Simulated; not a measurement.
# Pulling apart: apex to apex contact, between Pd (111) faces with pyramids, part 5 of 6

When does the contact break, and what does it conduct before?

The experiment to be reproduced. The histogram of clean palladium break junctions peaks at about 1.8 G0 for a one-atom contact (Csonka et al., Phys. Rev. Lett. (2004), arXiv:cond-mat/0404538).

DFT PBE, plane waves, PAW; relaxation of a junction, electrodes held but for their tips (the session's first sound run).

So far, conductance of the junction (G₀): step 3 (transmission, displacement -1 Å) 2.55; step 5 (displacement -0.7 Å) 2.62; step 7 (displacement -0.4 Å) 2.42; step 9 (displacement -0.1 Å) 2.21.

## (11) The open system, displacement 0.3 Å

This step: DFT PBE, plane waves, PAW; transmission of a junction between electrodes.

The transmission is computed for this geometry in the same way.

Input file input.yaml:

```yaml
crystal:
  lattice:
    - [8.3580021536, 0.0, 0.0]
    - [4.1790010768, 7.2382421899, 0.0]
    - [0.0, 0.0, 22.9617747831]
  atoms:
    - { symbol: Pd, position: [0.722222222, 0.722222222, 0.0] }
    - { symbol: Pd, position: [0.722222222, 0.055555556, 0.0] }
    - { symbol: Pd, position: [0.722222222, 0.388888889, 0.0] }
    - { symbol: Pd, position: [0.055555556, 0.722222222, 0.0] }
    - { symbol: Pd, position: [0.0555555557, 0.0555555557, 0.0] }
    - { symbol: Pd, position: [0.0555555557, 0.3888888887, 0.0] }
    - { symbol: Pd, position: [0.388888889, 0.722222222, 0.0] }
    - { symbol: Pd, position: [0.3888888887, 0.0555555557, 0.0] }
    - { symbol: Pd, position: [0.388888889, 0.388888889, 0.0] }
    - { symbol: Pd, position: [0.8333333333, 0.8333333333, 0.099067258] }
    - { symbol: Pd, position: [0.833333333, 0.166666667, 0.099067258] }
    - { symbol: Pd, position: [0.833333333, 0.5, 0.099067258] }
    - { symbol: Pd, position: [0.166666667, 0.833333333, 0.099067258] }
    - { symbol: Pd, position: [0.1666666667, 0.1666666667, 0.099067258] }
    - { symbol: Pd, position: [0.166666667, 0.5, 0.099067258] }
    - { symbol: Pd, position: [0.5, 0.833333333, 0.099067258] }
    - { symbol: Pd, position: [0.5, 0.166666667, 0.099067258] }
    - { symbol: Pd, position: [0.5, 0.5, 0.099067258] }
    - { symbol: Pd, position: [0.9444444443, 0.9444444443, 0.198134515] }
    - { symbol: Pd, position: [0.944444444, 0.277777778, 0.198134515] }
    - { symbol: Pd, position: [0.9444444443, 0.6111111113, 0.198134515] }
    - { symbol: Pd, position: [0.277777778, 0.944444444, 0.198134515] }
    - { symbol: Pd, position: [0.277777778, 0.277777778, 0.198134515] }
    - { symbol: Pd, position: [0.277777778, 0.611111111, 0.198134515] }
    - { symbol: Pd, position: [0.6111111113, 0.9444444443, 0.198134515] }
    - { symbol: Pd, position: [0.611111111, 0.277777778, 0.198134515] }
    - { symbol: Pd, position: [0.611111111, 0.611111111, 0.198134515] }
    - { symbol: Pd, position: [0.3909639839, 0.3909639839, 0.2940995265] }
    - { symbol: Pd, position: [0.7180720322, 0.3909639839, 0.2940995265] }
    - { symbol: Pd, position: [0.3909639839, 0.7180720322, 0.2940995265] }
    - { symbol: Pd, position: [0.5, 0.5, 0.389265033] }
    - { symbol: Pd, position: [0.5, 0.5, 0.51166771] }
    - { symbol: Pd, position: [0.6090360161, 0.6090360161, 0.6068332165] }
    - { symbol: Pd, position: [0.2819279678, 0.6090360161, 0.6068332165] }
    - { symbol: Pd, position: [0.6090360161, 0.2819279678, 0.6068332165] }
    - { symbol: Pd, position: [0.388888889, 0.388888889, 0.702798228] }
    - { symbol: Pd, position: [0.388888889, 0.722222222, 0.702798228] }
    - { symbol: Pd, position: [0.3888888887, 0.0555555557, 0.702798228] }
    - { symbol: Pd, position: [0.722222222, 0.388888889, 0.702798228] }
    - { symbol: Pd, position: [0.722222222, 0.722222222, 0.702798228] }
    - { symbol: Pd, position: [0.722222222, 0.055555556, 0.702798228] }
    - { symbol: Pd, position: [0.0555555557, 0.3888888887, 0.702798228] }
    - { symbol: Pd, position: [0.055555556, 0.722222222, 0.702798228] }
    - { symbol: Pd, position: [0.0555555557, 0.0555555557, 0.702798228] }
    - { symbol: Pd, position: [0.5, 0.5, 0.801865485] }
    - { symbol: Pd, position: [0.5, 0.833333333, 0.801865485] }
    - { symbol: Pd, position: [0.5, 0.166666667, 0.801865485] }
    - { symbol: Pd, position: [0.833333333, 0.5, 0.801865485] }
    - { symbol: Pd, position: [0.8333333333, 0.8333333333, 0.801865485] }
    - { symbol: Pd, position: [0.833333333, 0.166666667, 0.801865485] }
    - { symbol: Pd, position: [0.166666667, 0.5, 0.801865485] }
    - { symbol: Pd, position: [0.166666667, 0.833333333, 0.801865485] }
    - { symbol: Pd, position: [0.1666666667, 0.1666666667, 0.801865485] }
    - { symbol: Pd, position: [0.611111111, 0.611111111, 0.900932743] }
    - { symbol: Pd, position: [0.6111111113, 0.9444444443, 0.900932743] }
    - { symbol: Pd, position: [0.611111111, 0.277777778, 0.900932743] }
    - { symbol: Pd, position: [0.9444444443, 0.6111111113, 0.900932743] }
    - { symbol: Pd, position: [0.9444444443, 0.9444444443, 0.900932743] }
    - { symbol: Pd, position: [0.944444444, 0.277777778, 0.900932743] }
    - { symbol: Pd, position: [0.277777778, 0.611111111, 0.900932743] }
    - { symbol: Pd, position: [0.277777778, 0.944444444, 0.900932743] }
    - { symbol: Pd, position: [0.277777778, 0.277777778, 0.900932743] }
kpoints:
  mp_grid: { grid: [4, 4, 1] }
scf:
  occupations: { method: fermi_dirac, width: 0.1 }
hamiltonian:
  xc: pbe
output:
  transmission:
    leads: [[53, 0]]
    e_range: [-0.28, 0.28]
    de: 0.035
    kmesh: [4, 4]
  write_potential: true
  write_density: true
  volumetric_format: npy
```

Command:

```
$ dft run input.yaml --threads 8 --pin off --max-ram 20480MiB --backend cpu --events-out ev --progress --plain --runs-dir out
```

Numbers of over 12 decimals in the logs are rounded to 6 here.

The program printed:

```text
[...]
Crystal: 62 atoms, lattice volume = 1389.124 Å³
Basis set: ecut = 420 eV, 27017 PW (Γ)
Bands: 670, of which v1, the nominal top of the filled ones, is band 558 counted from 1 (557 counted from 0)
Symmetry: 12 space group operations
[...]
k-points: 4 of 16
[...]
--- Transmission ---
  basis      : 517 plane waves across, 37 finite elements along
  points     : 4, standing for a mesh of 4 x 4
[...]
filled         : 45.7 meV over the level at which it is neutral
    channels       : 1.056250e1 a spin
[...]
junction   : crystal 0 to crystal 0, -0.44 to 20.25 Å
    transmission   : 2.178880e0 a spin
[...]
resistance     : 3.0833e-3 Ω µm² beyond half of each lead's own
[key lines of the parts left out:]
SCF converged after 13 iterations
Free energy (F): -432302.732232 eV
Fermi energy:    11.273122 eV
```

The job ended after 19 min (8 threads of Arm Neoverse V2, shared host; peak memory 12 GiB).

The conductance is 2.07 G₀. The conductance is 0.94 times that of the last run that gave one. The lead's Hamiltonian steps by 58.2 meV, which the program calls too much for a lead. The largest term of the program's error estimate is 54 %, from band edges of the leads and from resonances.

## (12) Relaxation of the scattering region, displacement 0.7 Å

This step: DFT PBE, plane waves, PAW; relaxation of a junction, electrodes held but for their tips.

The electrodes are moved to a displacement of 0.7 Å, starting from the last relaxed geometry, with the added length put in thirds behind each tip atom and into one gap between the tips; the free atoms then relax.

The cell differs from the one that the last finished run ended in (c 22.962 → 23.362 Å).

Input file input.yaml:

```yaml
crystal:
  lattice:
    - [8.3580021536, 0.0, 0.0]
    - [4.1790010768, 7.2382421899, 0.0]
    - [0.0, 0.0, 23.3617747831]
  atoms:
    - { symbol: Pd, position: [0.722222222, 0.722222222, 0.0] }
    - { symbol: Pd, position: [0.722222222, 0.055555556, 0.0] }
    - { symbol: Pd, position: [0.722222222, 0.388888889, 0.0] }
    - { symbol: Pd, position: [0.055555556, 0.722222222, 0.0] }
    - { symbol: Pd, position: [0.055555556, 0.055555556, 0.0] }
    - { symbol: Pd, position: [0.055555556, 0.388888889, 0.0] }
    - { symbol: Pd, position: [0.388888889, 0.722222222, 0.0] }
    - { symbol: Pd, position: [0.388888889, 0.055555556, 0.0] }
    - { symbol: Pd, position: [0.388888889, 0.388888889, 0.0] }
    - { symbol: Pd, position: [0.833333333, 0.833333333, 0.09737103] }
    - { symbol: Pd, position: [0.833333333, 0.166666667, 0.09737103] }
    - { symbol: Pd, position: [0.833333333, 0.5, 0.09737103] }
    - { symbol: Pd, position: [0.166666667, 0.833333333, 0.09737103] }
    - { symbol: Pd, position: [0.166666667, 0.166666667, 0.09737103] }
    - { symbol: Pd, position: [0.166666667, 0.5, 0.09737103] }
    - { symbol: Pd, position: [0.5, 0.833333333, 0.09737103] }
    - { symbol: Pd, position: [0.5, 0.166666667, 0.09737103] }
    - { symbol: Pd, position: [0.5, 0.5, 0.09737103] }
    - { symbol: Pd, position: [0.944444444, 0.944444444, 0.194742058] }
    - { symbol: Pd, position: [0.944444444, 0.277777778, 0.194742058] }
    - { symbol: Pd, position: [0.944444444, 0.611111111, 0.194742058] }
    - { symbol: Pd, position: [0.277777778, 0.944444444, 0.194742058] }
    - { symbol: Pd, position: [0.277777778, 0.277777778, 0.194742058] }
    - { symbol: Pd, position: [0.277777778, 0.611111111, 0.194742058] }
    - { symbol: Pd, position: [0.611111111, 0.944444444, 0.194742058] }
    - { symbol: Pd, position: [0.611111111, 0.277777778, 0.194742058] }
    - { symbol: Pd, position: [0.611111111, 0.611111111, 0.194742058] }
    - { symbol: Pd, position: [0.390963984, 0.390963984, 0.289063958] }
    - { symbol: Pd, position: [0.718072032, 0.390963984, 0.289063958] }
    - { symbol: Pd, position: [0.390963984, 0.718072032, 0.289063958] }
    - { symbol: Pd, position: [0.5, 0.5, 0.388307371] }
    - { symbol: Pd, position: [0.5, 0.5, 0.5143216] }
    - { symbol: Pd, position: [0.609036016, 0.609036016, 0.613565013] }
    - { symbol: Pd, position: [0.281927968, 0.609036016, 0.613565013] }
    - { symbol: Pd, position: [0.609036016, 0.281927968, 0.613565013] }
    - { symbol: Pd, position: [0.388888889, 0.388888889, 0.707886913] }
    - { symbol: Pd, position: [0.388888889, 0.722222222, 0.707886913] }
    - { symbol: Pd, position: [0.388888889, 0.055555556, 0.707886913] }
    - { symbol: Pd, position: [0.722222222, 0.388888889, 0.707886913] }
    - { symbol: Pd, position: [0.722222222, 0.722222222, 0.707886913] }
    - { symbol: Pd, position: [0.722222222, 0.055555556, 0.707886913] }
    - { symbol: Pd, position: [0.055555556, 0.388888889, 0.707886913] }
    - { symbol: Pd, position: [0.055555556, 0.722222222, 0.707886913] }
    - { symbol: Pd, position: [0.055555556, 0.055555556, 0.707886913] }
    - { symbol: Pd, position: [0.5, 0.5, 0.805257942] }
    - { symbol: Pd, position: [0.5, 0.833333333, 0.805257942] }
    - { symbol: Pd, position: [0.5, 0.166666667, 0.805257942] }
    - { symbol: Pd, position: [0.833333333, 0.5, 0.805257942] }
    - { symbol: Pd, position: [0.833333333, 0.833333333, 0.805257942] }
    - { symbol: Pd, position: [0.833333333, 0.166666667, 0.805257942] }
    - { symbol: Pd, position: [0.166666667, 0.5, 0.805257942] }
    - { symbol: Pd, position: [0.166666667, 0.833333333, 0.805257942] }
    - { symbol: Pd, position: [0.166666667, 0.166666667, 0.805257942] }
    - { symbol: Pd, position: [0.611111111, 0.611111111, 0.902628971] }
    - { symbol: Pd, position: [0.611111111, 0.944444444, 0.902628971] }
    - { symbol: Pd, position: [0.611111111, 0.277777778, 0.902628971] }
    - { symbol: Pd, position: [0.944444444, 0.611111111, 0.902628971] }
    - { symbol: Pd, position: [0.944444444, 0.944444444, 0.902628971] }
    - { symbol: Pd, position: [0.944444444, 0.277777778, 0.902628971] }
    - { symbol: Pd, position: [0.277777778, 0.611111111, 0.902628971] }
    - { symbol: Pd, position: [0.277777778, 0.944444444, 0.902628971] }
    - { symbol: Pd, position: [0.277777778, 0.277777778, 0.902628971] }
kpoints:
  mp_grid: { grid: [2, 2, 1] }
scf:
  occupations: { method: fermi_dirac, width: 0.1 }
hamiltonian:
  xc: pbe
relax:
  constraints:
    - { sites: [0, 1, 2, 3, 4, 5, 6, 7, 8, 9, 10, 11, 12, 13, 14, 15, 16, 17, 18, 19, 20, 21, 22, 23, 24, 25, 26, 35, 36, 37, 38, 39, 40, 41, 42, 43, 44, 45, 46, 47, 48, 49, 50, 51, 52, 53, 54, 55, 56, 57, 58, 59, 60, 61] }
  f_tol: 0.06
  max_steps: 35
basis:
  ecutwfc: "350 eV"
```

The program printed:

```text
[...]
Crystal: 62 atoms, lattice volume = 1413.323 Å³
Basis set: ecut = 350 eV, 21005 PW (Γ), exchange–correlation on 108×108×288 points (8 copies of the dense FFT grid, shifted against one another)
Bands: 670, of which v1, the nominal top of the filled ones, is band 558 counted from 1 (557 counted from 0)
Symmetry: 12 space group operations
[...]
k-points: 2 of 4
[...]
- { symbol: Pd, position: [0.055556, 0.388889, 1.4516130613847956e-10] }
    - { symbol: Pd, position: [0.388889, 0.722222, 1.4516130613847956e-10] }
    - { symbol: Pd, position: [0.388889, 0.055556, 1.4516130613847956e-10] }
[...]
- { symbol: Pd, position: [0.944444, 0.277778, 0.902629] }
    - { symbol: Pd, position: [0.277777778, 0.611111, 0.902629] }
    - { symbol: Pd, position: [0.277778, 0.944444, 0.902629] }
    - { symbol: Pd, position: [0.277778, 0.277778, 0.902629] }
[key lines of the parts left out:]
SCF converged after 5 iterations
Free energy (F): -432301.676687 eV
Fermi energy:    11.011436 eV
```

Elapsed: 77 s, on 8 threads; peak memory 5.2 GiB.

The largest force component on a free atom ends at 0.036 eV/Å, under the limit of 0.06. 

## (13) Side by side

Times are for 8 threads of Arm Neoverse V2, shared host. The runs compared:

| no. | displacement (Å) | energy at zero smearing less the lowest (eV) | time | memory (GiB) |
| --- | --- | --- | --- | --- |
| 1 | -1 | 0.1547 | 63 s | 4.9 |
| 2 | -0.7 | 0.01542 | 48 s | 5.0 |
| 3 | -0.4 | 0 | 50 s | 5.0 |
| 4 | -0.1 | 0.1534 | 47 s | 5.1 |
| 5 | 0.3 | 0.5248 | 49 s | 5.1 |
| 6 | 0.7 | 0.8213 | 77 s | 5.2 |

(Part 5 of 6 ends here.)

[Logs are printed without paths, hosts, clocks, repeated set-up lines and the standing remarks that a program may print on its own settings, such as how far it seeks lower states.]

[Hosts, paths, dates, database ids (printed as entryN), source tags and the programs' standing remarks are cut or masked in the printed files.]
